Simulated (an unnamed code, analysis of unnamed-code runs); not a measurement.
# Electron hopping in VBrO: Marcus barrier, coupling and mobility at 500 K

An extra electron in layered VBrO can distort the lattice around one site and trap itself there. Whether the material then conducts usefully depends on how easily the electron and its distortion move to the next equivalent site. I have computed energies close to one trapped configuration and a separate energy halfway to the same distortion on the nearest vanadium site of like spin. Here I predict the halfway energy from the near points alone, then ask what the difference says about the electronic coupling and the mobility.

## Two parabolas and their crossing

Let x run along the straight line between the two relaxed structures, from 0 (electron on site A) to 1 (on site B). I take the lattice as harmonic and equally stiff for both positions of the electron. The sites are equivalent, so the minima have equal energy:

E_A = λx²

E_B = λ(1 − x)²

Here λ is the reorganisation energy: the cost of keeping the electron on A while the lattice takes the shape suited to B. Setting E_A = E_B gives x = ½ and a crossing height of λ/4.

A coupling t mixes the two states. With y = x − ½, the lower eigenvalue of the two-state problem is

E₋ = λ(y² + ¼) − √(λ²y² + t²)

At y = 0 this is λ/4 − t. Away from y = 0, a vanishing derivative requires √(λ²y² + t²) = λ/2, and inserting that gives minima at −t²/λ. The barrier is therefore

E_act = λ/4 − t + t²/λ

I first leave t out, so that the near points predict the bare crossing.

| quantity | symbol | value | unit | origin |
| --- | --- | --- | --- | --- |
| energy at x = 1/8 of the line between the two relaxed structures, carrier on the first site | E(1/8) | 0.01151 | eV | computed [1] |
| the same at x = 1/4 | E(1/4) | 0.04570 | eV | computed [1] |
| mass-weighted distance of the two structures | ΔQ | 2.119 | u^½ Å | computed [2] |
| distance of the two sites | a | 3.423 | Å | computed [3] |
| temperature | T | 500 | K | chosen condition |

[1] Computed: unnamed code, plane-wave PAW DFT, PBEsol+U; single point of a supercell at fixed charge in a uniform background.

[2] Computed: unnamed code, plane-wave PAW DFT, PBEsol+U; relaxation of all atoms of a supercell at fixed charge in a uniform background.

[3] Computed: unnamed-code runs, post-processed, energies of the points on the straight line between the two relaxed structures, PBEsol+U.

Constants: e = 1.6022×10⁻¹⁹ C; ħ = 1.0546×10⁻³⁴ J s; u = 1.6605×10⁻²⁷ kg; 4.1357 meV per THz; k_B = 8.6173×10⁻⁵ eV/K.

The energies are PBEsol+U values for a charged 48-atom cell, measured from the relaxed structure. I chose one value of U for the vanadium d electrons and assumed antiferromagnetic order. Sites A and B have the same spin. Other vanadium sites lie closer to A, but their spin is opposite, and I do not treat hops to them. The first point gives

λ₁ = E(1/8)/(1/8)² = 64 × 0.01151 eV = 0.737 eV

and the second gives

λ = E(1/4)/(1/4)² = 16 × 0.04570 eV = 0.731 eV

The curve is nearly a parabola, softening slightly with distance. I keep the second value because its point lies nearer the crossing:

λ/4 = 0.731 eV / 4 = 0.183 eV

## The attempt frequency

I replace all the participating vibrations by one mode along the line. In the mass-weighted coordinate Q = xΔQ the energy is ½ω²Q², so at x = 1

λ = ½ω²ΔQ²

ħω = ħ√(2λ)/ΔQ

With λ converted to joules and ΔQ to kg^½ m, the energy in eV is

ħω = √[2 × 0.731 × (1.0546×10⁻³⁴)² / (1.6605×10⁻²⁷ × 10⁻²⁰ × 1.6022×10⁻¹⁹)] / 2.119

ħω = √[1.626×10⁻⁶⁸ / 2.660×10⁻⁶⁶] / 2.119 = 0.0369 eV = 36.9 meV

ν = 36.9 meV / (4.1357 meV per THz) = 8.92 THz

## From barrier to mobility

For the rate I assume classical nuclei in thermal equilibrium, and an electron that always follows the lower branch. The rate is the forward flux through the crossing divided by the population of the well. With v = dQ/dτ, where τ is time, the integrals are

∫₀^∞ v exp(−v²/2kT) dv = kT

∫ exp(−v²/2kT) dv = √(2πkT)

∫ exp(−ω²Q²/2kT) dQ = √(2πkT)/ω

The last two run over all values, the well being treated as a full parabola. Hence

Γ = kT exp(−E_act/kT) × ω/(2πkT) = ν exp(−E_act/kT)

I count only hops along the chain of like-spin sites spaced by a, where the electron moves to each of two neighbours at rate Γ. Uncorrelated hops give a mean square displacement 2a²Γτ, which equals 2Dτ, so

D = a²Γ

μ = eD/kT

At 500 K, kT = 8.6173×10⁻⁵ × 500 = 0.04309 eV. The exponent is −0.183/0.04309 = −4.247, and the Boltzmann factor is 0.01430. With a in cm and kT in eV,

μ = (3.423×10⁻⁸)² × 8.92×10¹² × 0.01430 / 0.04309 = 0.0035 cm²/(V s)

## What the mid-point says

| quantity | by hand | reference | unit | hand value less reference |
| --- | --- | --- | --- | --- |
| crossing height against the lowest state found at the mid-point | 0.183 | 0.179 (a) | eV | +0.0040 |
| mobility, same law with the mid-point energy | 0.0035 | 0.0038 (a) | cm²/(V s) | −3.0×10⁻⁴ (−7.9 %) |

(a) Full calculation, as in [1].

The reference is the lowest state found at the mid-point, at the same PBEsol+U level. My crossing is too high by 0.004 eV. The mobility comparison adds no separate test, since both values use the same law, ν and a.

Read literally, λ/4 − t makes the coupling 0.004 eV. That reading requires a mid-point state shared by both sites and an exact parabola, and neither condition holds. In the full calculation the lowest mid-point state keeps the electron mostly on one site, with a shared state roughly 0.05 eV higher, and the near points already show that the curve is not an exact parabola. The apparent λ fell by 0.006 eV between x = 1/8 and x = 1/4. If the fall continues linearly in x, the crossing drops by about 0.003 eV; if it goes as x², by about 0.006 eV. A further point computed between x = 1/4 and the mid-point, which I did not use for the prediction, continues the fall. The difference is thus of the size that softening predicts, but the softening need not come from the lattice alone. On the way to the mid-point the carrier's magnetic moment shrinks a little on the first site and grows a little on the second. Some mixing between the sites may therefore lower the energy along with anharmonicity, and may already be present in the λ taken from the near points. These energies cannot separate the two effects, so they give no value for t.

Not knowing t matters for the mobility, because a weakly coupled electron often fails to switch sites at the crossing. Near it, the energy gap changes at a steady rate α, and first-order perturbation theory gives the switching probability

P = (t²/ħ²) |∫ exp(iατ²/2ħ) dτ|² = 2πt²/(ħα)

The gap is λ(1 − 2x), so α = 2λ|dx/dτ|. A thermal speed from ½ΔQ²(dx/dτ)² = ½kT gives α = ω√(2λkT), and

P = 2πt²/[ħω√(2λkT)]

The denominator is roughly 0.01 eV², so a coupling as small as 0.004 eV, taken purely as an example, would give P of only about 0.01. Even with a second chance on the way back, the mobility would then be one to two orders of magnitude below the adiabatic value.

For the hop between neighbouring like-spin sites, my answer is thus a reorganisation energy of 0.731 eV, a barrier close to 0.18 eV at this level, and no resolved coupling. The mobility of 0.0035 cm²/(V s) assumes that the electron follows the lower branch, yet leaves out the lowering of the barrier by t. A coupling strong enough to justify the first assumption would therefore raise the mobility somewhat. The mobility also takes the antiferromagnetic order to be intact at 500 K, which I have not tested. If heat disorders the spins, hops to the closer vanadium sites may open up, while neighbours along the chain need no longer have like spin. The mobility could then move either way.

The barrier itself is less certain than the close match suggests. It rests on a single chosen U, on which such barriers usually depend strongly, and an error of 0.1 eV would change μ about tenfold at 500 K. The finite cell cuts off distant polarisation, which would raise λ and lower μ. Against that, the straight line need not be the easiest path, so the mid-point energy is an upper bound to the adiabatic barrier at this level.

## Where the formula holds

- **Coupling:** the adiabatic law needs t above roughly 0.04 eV at 500 K, with t then subtracted from the barrier. Below that, the rate is non-adiabatic and grows as t². As t approaches λ/2 the two minima merge and the electron is no longer trapped on one site.
- **Temperature:** kT must exceed about half of ħω, which means roughly 200 K and above. Below that, nuclear tunnelling takes over. At the hot end, kT must stay well below the barrier, or separate hops lose their meaning. The assumed spin order must also survive at the chosen temperature; otherwise a chain of like-spin sites no longer describes the possible hops.
- **Doping:** carriers must be dilute and free of defects. Otherwise blocked sites, mutual repulsion or release from traps controls the transport.
- **Size:** the chain must be many hops long for D to have meaning, and λ should be converged with cell size before μ is compared with an experiment.

Measured cost of this study's runs, whether or not they are used above (unnamed code, PBEsol+U, spin-polarised, VBrO, cutoff 420 eV), all on 4 threads of Arm Neoverse V1, shared host:

| run | atoms | charge | k-mesh | runs | wall time |
| --- | --- | --- | --- | --- | --- |
| cell relaxation | 6 | 0 | 8×7×4 | 1 | 2.2 min |
| relaxation of atoms | 48 | 0 | 1×1×1 | 1 | 1.7 min |
| relaxation of atoms | 48 | -1 | 1×1×1 | 2 | 99 s each |
| SCF, from a saved state | 48 | -1 | 1×1×1 | 4 | 23 to 26 s each |

Each time is that of one step. Some steps read the files of earlier runs, which need not all be listed here.

[Starting structures of one or more of these runs were taken from the Materials Project.]
